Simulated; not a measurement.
# O_i (8-fold void) (+1) in a 54-atom cell of CaO (Fm-3m), part 2 of 2

Wanted: the geometry of O_i (8-fold void) at charge +1 in CaO (Fm-3m), and the states that it brings. We take a cell of 54 host atoms with 1 O put in.

Plane-wave PAW DFT, r2SCAN and PBEsol; relaxation and single points of a defect supercell at fixed charge in a uniform background.

So far: Starting point; Relaxing the atoms, r2SCAN.

### Step 2. Relaxing the atoms, r2SCAN (continued)

Level of this step: plane-wave PAW DFT, r2SCAN; relaxation of all atoms of a defect supercell at fixed charge in a uniform background; PAW set soft_1.

The steps of the relaxation (22 of 25):

```
step  energy less that of the first step (eV)  largest force component (eV/Å)
   1                                   0.0000                          1.6066
   2                                  -0.4892                          1.8442
   3                                  -1.6893                          0.3820
   4                                  -1.7403                          0.2361
   6                                  -1.7871                          0.2859
   7                                  -1.8336                          0.7053
   8                                  -1.8096                          0.7009
   9                                  -1.9007                          0.5350
  10                                  -1.9732                          0.6245
  11                                  -2.1536                          1.7142
  12                                  -2.5867                          2.7916
  14                                  -2.9959                          0.7210
  15                                  -3.2335                          0.2934
  16                                  -3.3617                          0.1716
  17                                  -3.4079                          0.0812
  18                                  -3.4051                          0.2200
  19                                  -3.4230                          0.0588
  20                                  -3.4334                          0.3098
  22                                  -3.4516                          0.1438
  23                                  -3.4633                          0.0418
  24                                  -3.4636                          0.0399
  25                                  -3.4638                          0.0198
```

Relaxation steps 8, 18, 21 were tried and not accepted.

The atoms that moved most (Å, from the sites as typed, ahead of the random displacement, the mean shift of all atoms taken out):

```
atom      dx      dy      dz  length
 O55   0.688  -1.178  -0.688   1.528
 O54   0.466   0.023  -0.467   0.660
Ca17  -0.249   0.026   0.007   0.251
 Ca5  -0.006   0.017   0.249   0.250
Ca49  -0.037   0.027  -0.205   0.210
Ca37   0.205   0.017   0.036   0.209
  O4  -0.019   0.022   0.087   0.092
 O10  -0.087   0.021   0.019   0.091
```

The largest force component ends at 0.0198 eV/Å, within the tolerance of 0.02 eV/Å. The energy fell by 3.46 eV, counted from the randomly displaced start.

Neighbours of O55 at the end:

```
atom  distance (Å)
 O54         1.382
 Ca5         2.195
Ca17         2.195
Ca41         2.456
Ca13         2.457
 O16         2.746
 O52         3.107
 O18         3.107
 O40         3.113
 O12         3.114
Ca49         3.149
Ca37         3.149
```

Among the atoms that came to bonding distance: O54–O55 1.38 Å (from 2.08).

### Step 3. Single point

The relaxed structure is kept and the sampling changed to a 2×2×2 shifted mesh. This run also reports how far each state near the gap is spread, and the spin density at the nuclei.

The sampling is now a 2×2×2 shifted mesh.

qp1_M1.point/input.yaml

```yaml
crystal:
  checkpoint: "../qp1_M1.relax.run"
  host: checkpoint
total_charge: 1
basis:
  ecutwfc: 500
  xc_grid: 2
hamiltonian:
  xc: r2scan
  pseudopotentials: { kind: paw, paw: { folder: soft_1 } }
kpoints:
  mp_grid: { grid: [2, 2, 2], shift: [0.5, 0.5, 0.5] }
magnetization:
  spin_polarized: true
  initial_magnetization: 1
  spin_locking: { lock_magnetization: hard }
scf:
  occupations: { method: fermi_dirac, width: 0.01 }
  max_iter: 60
output:
  forces: true
  eigenvalues: true
  charged_corrections:
    epsilon: 3.85
    static_epsilon: 16.67
    defect_position: [0.083333, 0.75, 0.75]
  eigenstates: { localisation: true }
  populations: true
  efg: {}
checkpoint:
  read: "../qp1_M1.relax.run"
  write: "../qp1_M1.point.run"
  compress: false
  write_wavefunctions: false
  write_every: 100000
```

Launch:

```bash
$ dft run input.yaml --threads 4 --pin off --max-ram 15073MiB --backend cpu --events-out ev --progress --plain --runs-dir out
```

Numbers of over 12 decimals in the logs are rounded to 6 here.

Output:

```text
[...]
crystal.checkpoint: the structure is that of <dir>, a `relax` run, at its step 25: its result, under r2scan at a charge of 1 e; 55 atoms read, 0 with a starting moment; crystal.structure_sha256 for this input is
[...]
Crystal: 55 atoms, lattice volume = 744.345 Å³
Basis set: ecut = 500 eV, 18883 PW (Γ), exchange–correlation on 150×150×150 points (8 copies of the dense FFT grid, shifted against one another)
Bands: 274, of which v1, the nominal top of the filled ones, is band 219 counted from 1 (218 counted from 0)
Symmetry: 1 space group operations
[...]
k-points: 4 of 8 (time reversal used)
[...]
Stability of the state it starts from, as read at its close in the collinear treatment: not read, because the mixer in use, unlike msr1, does not test its closes by its own steps (another_mixer); its run was given moments
Starting moments: Σ|m| = 1 μB on 55 of 55 sites; this step starts from the density that it was given
[...]
SCF iter  17: F=-65212.730953 eV  HF=-65212.730953 eV  |F-HF|=5.09e-11  |Δ(HF+E_count)|=  7.86e-10  Δρ=2.05e-7 (↑1.45e-7 ↓2.05e-7)  dr2=4.57e-10  dr2_τ=1.34e-11  dr2_m=4.98e-11  M=1.000 μB ∫|m|=1.160 μB  ethr=1.00e-12  ⟨swp⟩=2.0  Hψ=3758  notcnv=0
SCF 1 converged in 17 iterations: F = -65212.730953 eV  dr2 = 4.57e-10
[...]
this state was not tested for a lower state beside it, because the mixer in use, unlike msr1, does not test its closes by its own steps (another_mixer; see scf.mixing.algorithm and scf.lower_state_search)
SCF converged after 17 iterations
Magnetization: 1.0000 μB (219.0000 up, 218.0000 down)
Absolute magnetization: 1.1622 μB (∫|ρ↑−ρ↓|, with the PAW one-centre terms)
[...]
Per-site moments (μB) at R_I (Å): [(-0.000641556, 0.986475), (0.017835, 0.985684), (-0.000636444, 0.981235), [... 52 left out ...]
Free energy (F): -65212.730953 eV
[...]
Internal energy: -65212.724950 eV  (E = F + TS)
E sigma→0 (E₀):  -65212.727951 eV
Entropy (-TS):   -0.006003 eV (-0.109 meV/atom)
Fermi energy:    7.449380 (↑ 9.739616, ↓ 7.448794) eV
[...]
--- Forces (eV/Å), atoms counted from 1 ---
  atom   1  Ca    -0.00564490     0.00349374    -0.01315707
  atom   2  O     -0.00657345     0.01440583    -0.00908393
  [... 2 atoms left out ...]
  atom   5  Ca    -0.00863659     0.03201194    -0.00223167
  [... 6 atoms left out ...]
  atom  12  O     -0.00340394    -0.01852644    -0.00077264
  atom  13  Ca     0.04249955     0.02253077     0.04262005
  [... 2 atoms left out ...]
  atom  16  O      0.00145200     0.00326547    -0.00617062
  atom  17  Ca     0.00820821    -0.02585023     0.00277028
  atom  18  O     -0.00255832    -0.00211496     0.00088930
  [... 16 atoms left out ...]
  atom  35  Ca     0.02121164     0.01851565     0.00326355
  [... 5 atoms left out ...]
  atom  41  Ca    -0.04572786    -0.01896893    -0.04243527
  [... 12 atoms left out ...]
  atom  54  O     -0.13867983    -0.00157568     0.14390426
  atom  55  O      0.13982919     0.00040680    -0.14368121
  max |Σ_I F_I| component: 2.37e-2 eV/Å
--- PAW observables at the nuclei: V_zz in 10²¹ V/m², potentials from the cell's mean, atoms counted from 1 ---
  [... 8 lines on atoms farther from the defect left out ...]
  atom   5  Ca V_zz =    -2.211727   η = 0.5576   by run symmetry: allowed
            electrostatic potential = -2216.992887 V   contact ρ = 41614.341109 e/Å³   contact ρ_s (e/Å³): all electrons +0.015630, valence +0.015971
  [... 12 lines on atoms farther from the defect left out ...]
  atom  12  O  V_zz =    +0.511260   η = 0.6703   by run symmetry: allowed
[...]
atom  13  Ca V_zz =    +1.411533   η = 0.5827   by run symmetry: allowed
[...]
atom  16  O  V_zz =    +0.839721   η = 0.5202   by run symmetry: allowed
[...]
atom  17  Ca V_zz =    -2.220000   η = 0.5517   by run symmetry: allowed
[...]
atom  18  O  V_zz =    +0.627968   η = 0.8364   by run symmetry: allowed
[...]
atom  35  Ca V_zz =    +0.201984   η = 0.6242   by run symmetry: allowed
[...]
atom  41  Ca V_zz =    +1.408746   η = 0.5837   by run symmetry: allowed
[...]
atom  54  O  V_zz =   +26.294719   η = 0.3069   by run symmetry: allowed
[...]
atom  55  O  V_zz =   +26.305374   η = 0.3071   by run symmetry: allowed
[...]
--- Charged-cell corrections in eV (Makov–Payne, q = +1.000 e, ε = 3.850 of the electrons, 16.670 with the ions) ---
[...]
E_corr1          = +0.595995  (monopole, q²α_M/2εL)
  F Makov-Payne    = n/a  (the rows are of the electrons' constant alone; dft place-levels tells what screens the charge)
[...]
--- Band table (eV; the first three rows and the last of 8) ---
[...]
[... further k-points left out ...]
--- Löwdin populations: 55 sites ---
  site symbol       q [e]    m [muB]
     0     Ca      8.3343    -0.0009
     1      O      7.3541     0.0189
  [... 2 atoms left out ...]
     4     Ca      8.3172     0.0007
  [... 6 atoms left out ...]
    11      O      7.3522     0.0215
    12     Ca      8.3183    -0.0017
  [... 2 atoms left out ...]
    15      O      7.3503     0.0154
    16     Ca      8.3172     0.0007
    17      O      7.3477     0.0296
  [... 16 atoms left out ...]
    34     Ca      8.3346    -0.0008
  [... 5 atoms left out ...]
    40     Ca      8.3183    -0.0017
  [... 12 atoms left out ...]
    53      O      6.5889     0.2104
    54      O      6.5886     0.2105
  spilling = 0.017834 (of n_electrons = 437.000000)
```

It took 5.7 min on 4 threads of Arm Neoverse V1, shared host; peak memory 5.3 GiB.

Under r2SCAN at a 2×2×2 shifted mesh the largest force component on this structure is 0.14 eV/Å, so it isn't at rest in these settings.

States next to the filling edge at the first k-point, on the run's own zero (eigenstates.tsv). The participation number counts the atoms that a state is spread over, of 55; bands count from 0.

```
spin  band  energy (eV)  occupation  participation  largest share on  share
down   212        7.189        1.00           21.7                O2   0.09
down   213        7.192        1.00           21.2               O14   0.07
down   214        7.270        1.00           18.3               O55   0.11
down   215        7.315        1.00           24.9               O34   0.06
down   216        7.405        0.99           17.8               O54   0.13
down   217        7.454        0.38           25.4               O28   0.06
down   218        7.513        0.00           14.7               O54   0.16
down   219       12.265        0.00           46.1              Ca41   0.03
down   220       12.310        0.00           42.3              Ca21   0.04
down   221       12.320        0.00           46.2              Ca43   0.03
down   222       12.719        0.00           44.9              Ca43   0.04
  up   213        7.150        1.00           22.0                O2   0.09
  up   214        7.153        1.00           21.1               O14   0.07
  up   215        7.197        1.00           22.3               O50   0.07
  up   216        7.288        1.00           24.2               O34   0.06
  up   217        7.410        1.00           25.2               O28   0.06
  up   218        7.414        1.00           24.6               O34   0.06
  up   219       12.265        0.00           46.1              Ca13   0.03
  up   220       12.310        0.00           42.3              Ca21   0.04
  up   221       12.318        0.00           46.2              Ca43   0.03
  up   222       12.718        0.00           44.9              Ca43   0.04
  up   223       12.790        0.00           44.4              Ca43   0.04
```

Valence electrons by atom (Löwdin), nearest atoms first, with the excess over far atoms of the same element, which can also hold differences between inequivalent host sites (the log counts sites from 0):

```
atom  distance from the centre (Å)  electrons  excess
 O55                          1.52      6.589  -0.762
Ca13                          2.03      8.318  -0.012
 O18                          2.10      7.348  -0.003
 O12                          2.10      7.352   0.002
Ca35                          2.11      8.335   0.004
 O16                          2.13      7.350   0.000
Ca17                          2.21      8.317  -0.013
 Ca5                          2.22      8.317  -0.013
```

The largest moments in the atoms' spheres: O55 0.14, O54 0.14, O4 0.04, O26 0.04, O10 0.04, O20 0.04 μB.

Contact couplings A = (2/3) μ0 ge μB gN μN ρs / (2S h), for each element's most abundant magnetic isotope:

```
atom  isotope  distance from the centre (Å)  contact spin density (e/Å³)  A (MHz)
 O54      17O                          2.63                        0.227    -20.4
 O55      17O                          1.52                        0.227    -20.4
 O26      17O                          6.24                       0.0444     -4.0
  O4      17O                          4.05                       0.0444     -4.0
 O20      17O                          6.24                       0.0442     -4.0
 O10      17O                          4.04                       0.0442     -4.0
 O50      17O                          3.96                       0.0258     -2.3
 O52      17O                          3.95                       0.0257     -2.3
 O36      17O                          5.19                       0.0253     -2.3
 O18      17O                          2.10                       0.0253     -2.3
```

### Step 4. Levels and charges at this geometry, PBEsol

PBEsol on the same structure is run to see how far the result rests on the functional, though not on the errors that semilocal functionals share; the sampling changes too, to one point at (¼, ¼, ¼), so differences hold both changes. This run also reports how far each state near the gap is spread, and the spin density at the nuclei.

The sampling is now one point at (¼, ¼, ¼).

qp1_M1.pbesol/input.yaml

```yaml
crystal:
  checkpoint: "../qp1_M1.relax.run"
  host: checkpoint
total_charge: 1
basis:
  ecutwfc: 420
  xc_grid: 2
hamiltonian:
  xc: pbesol
  pseudopotentials: { kind: paw, paw: { folder: soft_1 }, xc_functional: pbe }
kpoints:
  mp_grid: { grid: [1, 1, 1], shift: [0.25, 0.25, 0.25] }
magnetization:
  spin_polarized: true
  initial_magnetization: 1
  spin_locking: { lock_magnetization: hard }
scf:
  occupations: { method: fermi_dirac, width: 0.01 }
  max_iter: 60
output:
  forces: true
  eigenvalues: true
  charged_corrections:
    epsilon: 3.85
    static_epsilon: 16.67
    defect_position: [0.083333, 0.75, 0.75]
  eigenstates: { localisation: true }
  populations: true
  efg: {}
checkpoint:
  write: "../qp1_M1.pbesol.run"
  compress: false
  write_wavefunctions: false
  write_every: 100000
```

Output:

```text
[...]
Crystal: 55 atoms, lattice volume = 744.345 Å³
Basis set: ecut = 420 eV, 14361 PW (Γ), exchange–correlation on 144×144×144 points (8 copies of the dense FFT grid, shifted against one another)
Bands: 274, of which v1, the nominal top of the filled ones, is band 219 counted from 1 (218 counted from 0)
Symmetry: 1 space group operations
[...]
k-points: 1
[...]
Starting moments: Σ|m| = 1 μB on 55 of 55 sites
[...]
SCF iter   1: F=—  HF=-64269.197706 eV  |F-HF|=—  |Δ(HF+E_count)|=         —  Δρ=6.87e-2 (↑6.87e-2 ↓6.77e-2)  dr2=2.22e2  dr2_m=9.54e-3  M=1.000 μB ∫|m|=1.003 μB  β_m=0.30  ethr=3.10e-3  ⟨swp⟩=11.0  Hψ=3117  notcnv=0  defer=41
[...]
atom  54  O  V_zz =   +25.409359   η = 0.2574   by run symmetry: allowed
[...]
atom  55  O  V_zz =   +25.419586   η = 0.2576   by run symmetry: allowed
[...]
E_corr1          = +0.595995  (monopole, q²α_M/2εL)
[...]
--- Band table (eV) ---
[...]
--- Löwdin populations: 55 sites ---
  site symbol       q [e]    m [muB]
     0     Ca      8.3593    -0.0009
     1      O      7.3030     0.0209
  [... 2 atoms left out ...]
     4     Ca      8.3409     0.0009
  [... 6 atoms left out ...]
    11      O      7.3024     0.0201
    12     Ca      8.3415    -0.0015
  [... 2 atoms left out ...]
    15      O      7.2998     0.0106
    16     Ca      8.3409     0.0009
    17      O      7.2927     0.0405
  [... 16 atoms left out ...]
    34     Ca      8.3598    -0.0008
  [... 5 atoms left out ...]
    40     Ca      8.3415    -0.0015
  [... 12 atoms left out ...]
    53      O      6.5867     0.1781
    54      O      6.5864     0.1782
  spilling = 0.019353 (of n_electrons = 437.000000)
[key lines of the parts left out:]
SCF converged after 20 iterations
Magnetization: 1.0000 μB (219.0000 up, 218.0000 down)
Free energy (F): -64233.627225 eV
Fermi energy:    7.665889 (↑ 9.711296, ↓ 7.665309) eV
```

Run time: 67 s. Hardware: 4 threads; peak memory 2.3 GiB; 4.4 min of CPU time.

Under PBEsol at one point at (¼, ¼, ¼) the largest force component on this structure is 0.17 eV/Å, so it isn't at rest in these settings.

Under PBEsol at one point at (¼, ¼, ¼), the highest filled state is spin down, spread over 26 of 55 atoms, and the lowest empty one, 0.06 eV above it, is spin down, spread over 13 of 55 atoms.

The largest moments in the atoms' spheres: O55 0.12, O54 0.12, O4 0.04, O26 0.04, O20 0.04, O10 0.04 μB.

Contact couplings A = (2/3) μ0 ge μB gN μN ρs / (2S h), for each element's most abundant magnetic isotope:

```
atom  isotope  distance from the centre (Å)  contact spin density (e/Å³)  A (MHz)
 O55      17O                          1.52                       0.0929     -8.3
 O54      17O                          2.63                       0.0929     -8.3
Ca27     43Ca                          6.24                      -0.0424      1.9
Ca13     43Ca                          2.03                      -0.0361      1.6
Ca41     43Ca                          3.90                      -0.0360      1.6
```

From the caveats of place-levels on the r2SCAN run of this state at a 2×2×2 shifted mesh, each cut to its opening words:

- charge +1 (1 μB): it parts from the run at its places by a charge that spreads by about 2 Å along one vector (1.4 Å or more is wide), by its potential at epsilon 3.85, taken for [...]
- charge +1 (1 μB): a band-filling correction moves a carrier to the host's band edge, which changes its energy by -0.141 eV
- charge +1 (1 μB): its alignment with the host at atomic sites is doubtful: the mean over the far sites moves by +0.0694 eV from their farther parts to their nearer, more than [...]
- charge +1 (1 μB): its displacements don't fall off away from the defect: farther atoms stand 0.039 Å off the host's places
- charge +1 (1 μB): flagged: stability check not made

### Step 5. Summary of results

```json
{
 "charge": "+1",
 "total moment": "1.00 μB, locked in the input",
 "energy gained in the first finished relaxation of this state as set up": "3.46 eV, from the start as set up",
 "largest displacement from the places given at the start (r2SCAN)": "1.53 Å",
 "neighbours of O55 (r2SCAN)": "O 1.38, Ca 2.19, Ca 2.19, Ca 2.46, Ca 2.46, O 2.75 Å",
 "states at the filling edge (r2SCAN, 2×2×2 shifted mesh)": "filled in part",
 "largest moment in an atom's sphere (r2SCAN, 2×2×2 shifted mesh)": "0.14 μB on O55; 1 other comes within a tenth of that",
 "highest filled state at the first k-point (PBEsol, one point at (¼, ¼, ¼))": "spin down, spread over 26 of 55 atoms",
 "lowest empty state at the first k-point (PBEsol, one point at (¼, ¼, ¼))": "0.06 eV above it, spin down, spread over 13 of 55 atoms",
 "largest moment in an atom's sphere (PBEsol, one point at (¼, ¼, ¼))": "0.12 μB on O55; 1 other comes within a tenth of that"
}
```

**Reading.** At charge +1 the cell relaxes by 3.46 eV from its start (a figure that depends in part on that start) in its first finished relaxation; after the last one (r2SCAN) atoms stand up to 1.53 Å from the places given at the start; at the first k-point (PBEsol, one point at (¼, ¼, ¼)) the highest filled state is spread over 26 of 55 atoms and the lowest empty one lies 0.06 eV above it. place-levels (r2SCAN) holds charge +1 at 1 μB, and puts (+1/0) at 0.00 eV (with band filling) above the valence top, with a gap of 4.20 eV. The energy fell by 3.464 eV from the randomly displaced start; against the sites as typed, O55 ends farthest off, by 1.53 Å, once the mean shift is taken out. O55 ends 1.52 Å from where it was put, so the defect's name tells the start alone. Under r2SCAN at a 2×2×2 shifted mesh the largest force component on this structure is 0.14 eV/Å, so it isn't at rest in these settings. Against a neutral run at the same places, place-levels reads the difference in charge as wide (2.00 Å where it is widest against the cell, wide from 1.44 Å); the carrier so read can be that of either run. Under r2SCAN at a 2×2×2 shifted mesh, some levels at the filling edge are filled in part, under a smearing of 0.01 eV. Under r2SCAN at a 2×2×2 shifted mesh, the place-levels run that reads this state adds a band-filling term of -0.14 eV, which it does where it finds carriers beyond a band edge of the host. Under r2SCAN the spin or a carrier reads as spread out; as far as it is, those hyperfine couplings shrink as the cell grows and aren't those of a centre alone. Keep in mind (r2SCAN results): r2SCAN makes the gap too small and tends to spread out bound carriers; force components of up to 0.14 eV/Å remain in a run at the final settings.

[Logs are printed without paths, hosts, clocks, repeated set-up lines and the standing remarks that a program may print on its own settings, such as how far it seeks lower states.]

[Hosts, paths, dates, database ids (printed as entryN), source tags and the programs' standing remarks are cut or masked in the printed files.]

[A defect's name tells the site on which it was built; relaxed atoms can leave that site.]

[For some hosts the program warned that the k-mesh of the response run may be too coarse for force constants and the static dielectric constant; such warnings are not shown here.]
